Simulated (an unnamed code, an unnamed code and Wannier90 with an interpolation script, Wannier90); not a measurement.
# CaF2 (Fluorite): what limits a Wannier interpolation of GW, part 2 of 2

Wanted: errors and cost of interpolated bands of CaF2 (Fluorite) under coarser or faulty settings.

Wannier90 4.0.3; maximally localised Wannier functions from the overlaps of LDA states (plane waves, PAW). Known limits of the many-body steps: not at the basis limit; coarse k mesh.

So far. Step 2 (Wannier model on 16×16×16, by Wannier90): Near the gap the model misses directly solved bands by 1.7 meV r.m.s. and by 28 meV at most in the window tested. This tests the starting bands, not the corrections carried with them. Step 3 (Wannier model on 16×16×16, by the program's own …): Near the gap the model misses directly solved bands by 1.7 meV r.m.s. and by 28 meV at most in the window tested. This tests the starting bands, not the corrections carried with them.

## 4. Wannier model on 8×8×8, by Wannier90

This step: maximally localised Wannier functions from the overlaps of LDA states (plane waves, PAW).

w.win

```
num_iter = 1200
conv_tol = 1.0e-8
conv_window = 5
dis_num_iter = 4000
dis_conv_tol = 1.0e-8
dis_mix_ratio = 0.7
write_hr = true
use_ws_distance = false
num_print_cycles = 50
! dft wannier90 interface
! projections by site (counted from 0) and shell: 0 4S, 1 2P, 2 2P
! states of the run's bands (counted from 1): 1-21
num_bands = 21
num_wann  = 7
dis_win_min = -0.05
dis_win_max = 19.81
dis_froz_min = -0.05
dis_froz_max = 10.32
guiding_centres = true

begin unit_cell_cart
Ang
                      0.0                    2.731                    2.731
                    2.731                      0.0                    2.731
                    2.731                    2.731                      0.0
end unit_cell_cart

begin atoms_frac
Ca                       0.0                      0.0                      0.0
F                       0.25                     0.25                     0.25
F                       0.75                     0.75                     0.75
end atoms_frac

mp_grid = 8 8 8

[... the mesh's points ...]
```

Started as:

```bash
OMP_NUM_THREADS=1 mpirun -n 8 wannier90.x w > wannier90.x.log
```

Numbers of over 12 decimals in the logs are rounded to 6 here.

The log of the run:

```text
[banner, memory and clock lines left out]
TEM
                                    ------

                              Lattice Vectors (Ang)
                    a_1     0.000000   2.731000   2.731000
                    a_2     2.731000   0.000000   2.731000
                    a_3     2.731000   2.731000   0.000000

                   Unit Cell Volume:      40.73757  (Ang^3)

                        Reciprocal-Space Vectors (Ang^-1)
                    b_1    -1.150345   1.150345   1.150345
                    b_2     1.150345  -1.150345   1.150345
                    b_3     1.150345   1.150345  -1.150345

 *----------------------------------------------------------------------------*
 |   Site       Fractional Coordinate          Cartesian Coordinate (Ang)     |
 +----------------------------------------------------------------------------+
 | ca   1   0.00000   0.00000   0.00000   |    0.00000   0.00000   0.00000    |
 | f    1   0.25000   0.25000   0.25000   |    1.36550   1.36550   1.36550    |
 | f    2   0.75000   0.75000   0.75000   |    4.09650   4.09650   4.09650    |
 *----------------------------------------------------------------------------*
                                ------------
                                K-POINT GRID
                                ------------

             Grid size =  8 x  8 x  8      Total points =  512

 *---------------------------------- MAIN ------------------------------------*
 |  Number of Wannier Functions               :                 7             |
 |  Number of Objective Wannier Functions     :                 7             |
 |  Number of input Bloch states              :                21             |
 |  Output verbosity (1=low, 5=high)          :                 1             |
[...]
Sum of centres and spreads ( 16.386000, 16.386000, 16.386000 )     8.10612169

      1    -0.496E-01     0.1040219381        8.1061216929       0.41  <-- CONV
        O_D=      0.0014378 O_OD=      0.2102968 O_TOT=      8.1061217 <-- SPRD
 Delta: O_D=  0.7806687E-04 O_OD= -0.4969626E-01 O_TOT= -0.4961819E-01 <-- DLTA

             <<<     Delta < 1.000E-08  over  5 iterations     >>>
             <<< Wannierisation convergence criteria satisfied >>>

 Final State
[...]
WF centre and spread    6  (  4.096500,  4.096500,  4.096500 )     0.67561667
  WF centre and spread    7  (  4.096500,  4.096500,  4.096500 )     0.67561667
  Sum of centres and spreads ( 16.386000, 16.386000, 16.386000 )     8.06785616

         Spreads (Ang^2)       Omega I      =     7.894387036
        ================       Omega D      =     0.001249982
                               Omega OD     =     0.172219143
    Final Spread (Ang^2)       Omega Total  =     8.067856160

 Writing checkpoint file w.chk... done

 *---------------------------------------------------------------------------*
 |                               PLOTTING                                    |
 *---------------------------------------------------------------------------*

 All done: wannier90 exiting
```

This step gave:

```yaml
gauge_invariant_spread: 7.894 Å²
diagonal_spread: 0.001250 Å²
off_diagonal_spread: 0.1722 Å²
total_spread: 8.068 Å²
disentanglement_steps: 113
r_m_s_interpolation_error: 0.004257 eV
r_m_s_error_near_the_gap: 0.004751 eV
```

Near the gap the model misses directly solved bands by 4.8 meV r.m.s. and by 49 meV at most in the window tested. This tests the starting bands, not the corrections carried with them.

Frozen up to 7.43 eV; above it the model need not follow the bands. The electronic bands at the labelled points (eV, zero at the valence-band top; v1 is the highest filled band, c1 the lowest empty one):

```
    point     v4     v3     v2     v1     c1
        Γ  -2.16  -0.26  -0.26  -0.26   6.93
  halfway  -1.67  -1.17  -0.26  -0.26   9.51
        X  -1.68  -0.37  -0.37   0.00  14.71
  halfway  -1.64  -0.45  -0.39  -0.02  14.88
        U  -1.54  -0.66  -0.45  -0.10  14.76
jump to K  -1.54  -0.66  -0.45  -0.10  14.76
  halfway  -1.38  -1.22  -0.83  -0.23  10.22
        Γ  -2.16  -0.26  -0.26  -0.26   6.93
  halfway  -1.72  -0.84  -0.52  -0.52   9.31
        L  -1.33  -1.27  -0.85  -0.85  12.73
  halfway  -1.31  -0.99  -0.51  -0.44  13.42
        W  -1.06  -1.06  -0.29  -0.09  15.20
  halfway  -1.51  -0.58  -0.34  -0.04  15.03
        X  -1.68  -0.37  -0.37   0.00  14.71
```

The same for Kohn-Sham, solved directly:

```
point     v4     v3     v2     v1    c1
    Γ  -2.16  -0.26  -0.26  -0.26  6.93
    X  -1.68  -0.37  -0.37   0.00  7.88
    U  -1.54  -0.66  -0.45  -0.10  8.15
    K  -1.54  -0.66  -0.45  -0.10  8.15
    Γ  -2.16  -0.26  -0.26  -0.26  6.93
    L  -1.33  -1.27  -0.85  -0.85  9.27
    W  -1.06  -1.06  -0.29  -0.09  8.22
    X  -1.68  -0.37  -0.37   0.00  7.88
```

The first set of electronic bands as a text plot (rows in eV, shown from -2.8 to 12.9 only):

```
   12.6 |         ++         ++                 ++++
   11.9 |                                      +
   11.3 |        +             +              +
   10.6 |       +                            +
   10.0 |                       +
    9.3 |      +                 +          +
    8.7 |    ++                            +
    8.0 |   +                     ++
    7.4 |  +                        +    ++
    6.7 |++                          ++++
    6.0 |
    5.4 |
    4.7 |
    4.1 |
    3.4 |
    2.8 |
    2.1 |
    1.5 |
    0.8 |
    0.2 |           ********                             ********
   -0.5 |***************************************  ***************
   -1.2 |   *****          *******          ******************
   -1.8 | ****************************   ****************   *****
   -2.5 |**      ************        ****               *********
         Γ           X  U|K            Γ         L        W     X
```

## 5. A faulty Wannier input

This step: maximally localised Wannier functions, LDA, plane waves, PAW.

input.yaml

```yaml
crystal:
  lattice:
    - [0.0, 2.731, 2.731]
    - [2.731, 0.0, 2.731]
    - [2.731, 2.731, 0.0]
  atoms:
    - { symbol: Ca, position: [0.0, 0.0, 0.0] }
    - { symbol: F, position: [0.25, 0.25, 0.25] }
    - { symbol: F, position: [0.75, 0.75, 0.75] }
kpoints:
  mp_grid: { grid: [8, 8, 8] }
hamiltonian:
  xc: lda
scf:
  occupations: { method: fixed }
  n_extra_bands: 30
output:
  wannier:
    kmesh: [8, 8, 8]
    projections: [{ species: Ca, l: s, shell: 4 }, { species: F, l: p, shell: 2 }]
    minimise: true
    write_hr: true
    seedname: w
    conv_tol: 1.0e-06
    max_iter: 3
    stability_check: false
    disentanglement:
      window: [-0.05, 19.81]
      frozen_window: [-0.05, 10.32]
      conv_tol: 1.0e-08
```

Started as:

```bash
dft run input.yaml --threads 12 --pin off --max-ram 22118MiB --backend cpu --events-out ev --progress --plain --runs-dir out
```

The log of the run:

```text
Error: invalid value for `output.wannier.max_iter`: must be ≥ 5; got 3
```

Wall time 0.07 s (12 threads); peak memory 0.074 GiB.

The program refused the input before any cycle.

The program's message: “Error: invalid value for `output.wannier.max_iter`: must be ≥ 5; got 3”

The fault put into this input: too few iterations.

## 6. G0W0: 8×8×8 mesh, 187 empty bands, screening to 160 eV

G0W0 replaces the xc potential by the self-energy, built once from these orbitals. Only a window of levels is corrected, while the sums run over the empty bands that the input names.

This step: G0W0 on LDA, plane waves, PAW.

input.yaml, the sections that differ from step 5:

```yaml
scf:
  occupations: { method: fixed }
gw:
  n_empty_bands: 187
  ecut_chi: 160.0
  qp_bands: [v6, c1]
  screening: { model: contour_deformation }
# crystal, kpoints, hamiltonian: as in step 5
# output: removed
```

The log of the run:

```text
[...]
Crystal: 3 atoms, lattice volume = 40.738 Å³
Basis set: ecut = 420 eV, 821 PW (Γ)
Bands: 16, of which v1, the nominal top of the filled ones, is band 12 counted from 1 (11 counted from 0)
Symmetry: 48 space group operations
[...]
k-points: 29 of 512
[...]
1     7      0.8013   -28.9548     5.5020   -21.3020  0.7787    -1.4126    -1.3495  root
[...]
28    10      1.8264   -30.4627     5.5016   -22.8443  0.7847    -0.3441    -0.2904  root
    28    11      2.6045   -31.3720     5.4800   -23.8890  0.7871     0.5579     0.6015  root
    28    12      2.7987   -31.8382     5.5495   -24.2731  0.7874     0.7400     0.7831  root
    28    13     11.1072    -8.1919    -3.9460   -14.7133  0.8560    13.7318    13.6826  root
[key lines of the parts left out:]
SCF converged after 6 iterations
Free energy (F): -3366.591874 eV
Fermi energy:    2.890515 eV
```

Run time: 3.3 min. Hardware: 12 threads; peak memory 0.94 GiB; 31 min of CPU time.

The G0W0 gap on the mesh is 10.460 eV.

## 7. G0W0: 4×4×4 mesh, 187 empty bands, screening to 160 eV

Changes to input.yaml since step 6:

```diff
@@ -10,3 +10,3 @@
 kpoints:
-  mp_grid: { grid: [8, 8, 8] }
+  mp_grid: { grid: [4, 4, 4] }
 hamiltonian:
```

The log of the run:

```text
[...]
Crystal: 3 atoms, lattice volume = 40.738 Å³
Basis set: ecut = 420 eV, 821 PW (Γ)
Bands: 16, of which v1, the nominal top of the filled ones, is band 12 counted from 1 (11 counted from 0)
Symmetry: 48 space group operations
[...]
k-points: 8 of 64
[...]
1     7      0.9901   -29.1563     5.4901   -21.5214  0.7800    -1.2158    -1.1547  root
[...]
7    10      1.8266   -30.4744     5.5099   -22.8442  0.7845    -0.3476    -0.2937  root
     7    11      2.6047   -31.3828     5.4874   -23.8889  0.7870     0.5544     0.5982  root
     7    12      2.7989   -31.8569     5.5630   -24.2730  0.7871     0.7344     0.7779  root
     7    13     11.1073    -8.1857    -3.9560   -14.7134  0.8556    13.7283    13.6789  root
[key lines of the parts left out:]
SCF converged after 6 iterations
Free energy (F): -3366.592440 eV
Fermi energy:    2.890720 eV
```

It took 6.5 s on 12 threads; peak memory 0.67 GiB; 50 s of CPU time.

The G0W0 gap on the mesh is 10.470 eV.

## 8. G0W0: 8×8×8 mesh, 87 empty bands, screening to 96 eV

Changes to input.yaml since step 7:

```diff
@@ -10,3 +10,3 @@
 kpoints:
-  mp_grid: { grid: [4, 4, 4] }
+  mp_grid: { grid: [8, 8, 8] }
 hamiltonian:
@@ -16,4 +16,4 @@
 gw:
-  n_empty_bands: 187
-  ecut_chi: 160.0
+  n_empty_bands: 87
+  ecut_chi: 96
   qp_bands: [v6, c1]
```

The log of the run:

```text
[...]
Crystal: 3 atoms, lattice volume = 40.738 Å³
Basis set: ecut = 420 eV, 821 PW (Γ)
Bands: 16, of which v1, the nominal top of the filled ones, is band 12 counted from 1 (11 counted from 0)
Symmetry: 48 space group operations
[...]
k-points: 29 of 512
[...]
4    13     12.1575    -8.2970    -4.6770   -16.3495  0.8482    15.6438    15.5329  root ?
[...]
28    10      1.8264   -30.4627     5.6317   -22.8443  0.7888    -0.2072    -0.1603  root
    28    11      2.6045   -31.3720     5.6174   -23.8890  0.7915     0.7012     0.7389  root
    28    12      2.7987   -31.8382     5.6905   -24.2731  0.7919     0.8869     0.9241  root
    28    13     11.1072    -8.1919    -3.8240   -14.7133  0.8572    13.8603    13.8047  root
[key lines of the parts left out:]
SCF converged after 6 iterations
Free energy (F): -3366.591874 eV
Fermi energy:    2.890515 eV
```

It took 94 s on 12 threads; peak memory 0.48 GiB; 8.4 min of CPU time.

The G0W0 gap on the mesh is 10.321 eV.

## 9. G0W0: 8×8×8 mesh, 187 empty bands, screening to 160 eV, plasmon pole

Changes to input.yaml since step 8:

```diff
@@ -16,5 +16,5 @@
 gw:
-  n_empty_bands: 87
-  ecut_chi: 96
+  n_empty_bands: 187
+  ecut_chi: 160.0
   qp_bands: [v6, c1]
-  screening: { model: contour_deformation }
+  screening: { model: godby_needs }
```

The log of the run:

```text
[...]
Crystal: 3 atoms, lattice volume = 40.738 Å³
Basis set: ecut = 420 eV, 821 PW (Γ)
Bands: 16, of which v1, the nominal top of the filled ones, is band 12 counted from 1 (11 counted from 0)
Symmetry: 48 space group operations
[...]
k-points: 29 of 512
[...]
1     7      0.8013   -28.9548     5.4453   -21.3020  0.8039    -1.4338    -1.4062  root
[...]
28    10      1.8264   -30.4627     5.4986   -22.8443  0.8044    -0.3240    -0.2935  root
    28    11      2.6045   -31.3720     5.5065   -23.8890  0.8040     0.6025     0.6280  root
    28    12      2.7987   -31.8382     5.5839   -24.2731  0.8033     0.7924     0.8174  root
    28    13     11.1072    -8.1919    -3.8546   -14.7133  0.8701    13.7993    13.7740  root
[key lines of the parts left out:]
SCF converged after 6 iterations
Free energy (F): -3366.591874 eV
Fermi energy:    2.890515 eV
```

Elapsed: 8.9 min, on 12 threads; peak memory 3 GiB.

The G0W0 gap on the mesh is 10.436 eV.

## 10. Interpolated results

Times are wall times on 12 threads of Arm Neoverse V2, shared host, good to a factor of about two.

```
GW mesh  empty bands  cutoff (eV)            frequency  gap on mesh (eV)  gap over zone (eV)  direct gap (eV)  valence width (eV)  GW time
  8×8×8          187          160  contour deformation            10.460              10.460           10.754               3.020  3.3 min
  4×4×4          187          160  contour deformation            10.470              10.470           10.765               3.016    6.5 s
  8×8×8           87           96  contour deformation            10.321              10.321           10.616               3.062     94 s
  8×8×8          187          160         plasmon pole            10.436              10.427           10.741               3.153  8.9 min
```

## 11. Outcome

| Quantity | Value |
| --- | --- |
| 8×8×8 mesh, 187 empty bands, screening to 160 eV | 10.46 eV |
| 4×4×4 mesh, 187 empty bands, screening to 160 eV | 10.47 eV |
| 8×8×8 mesh, 87 empty bands, screening to 96 eV | 10.32 eV |
| 8×8×8 mesh, 187 empty bands, screening to 160 eV, plasmon pole | 10.43 eV |

The largest change, −0.14 eV in the gap over the zone, comes with 8×8×8 mesh, 87 empty bands, screening to 96 eV. The first run is a reference, not a converged one, and where a row moves several settings no single cause can be named. Rows on another GW mesh add that mesh's corrections to the bands of the one model. The program's own minimiser ends at the same spread as the first model, 8.70 Å², from the same trial orbitals; this need not be the lowest minimum. Coarser Wannier mesh (8×8×8): the miss near the gap goes from 2 (the model on 16×16×16) to 5 meV and the total spread from 8.70 to 8.07 Å². With 4×4×4 mesh, 187 empty bands, screening to 160 eV the gap over the zone moves by +0.01 eV and that on the mesh by +0.01 eV. With 8×8×8 mesh, 87 empty bands, screening to 96 eV the gap over the zone moves by −0.14 eV and that on the mesh by −0.14 eV. With 8×8×8 mesh, 187 empty bands, screening to 160 eV, plasmon pole the gap over the zone moves by −0.03 eV and that on the mesh by −0.02 eV. Gaps over the zone and on the mesh differ where an edge lies off the mesh, or where a GW run starts from another density: the starting gap over the zone is 6.925 eV, on the GW meshes it is 6.925 eV.

[Paths, hosts, dates, memory and timing lines, banners, echoed tables and standing remarks are left out of the program output.]

[Logs are printed without paths, hosts, clocks, repeated set-up lines and the standing remarks that a program may print on its own settings, such as how far it seeks lower states.]

[Runs of the session that timed out or met a known fault of the program may be left out.]

[Hosts, paths, dates, database ids (printed as entryN), source tags and the programs' standing remarks are cut or masked in the printed files.]
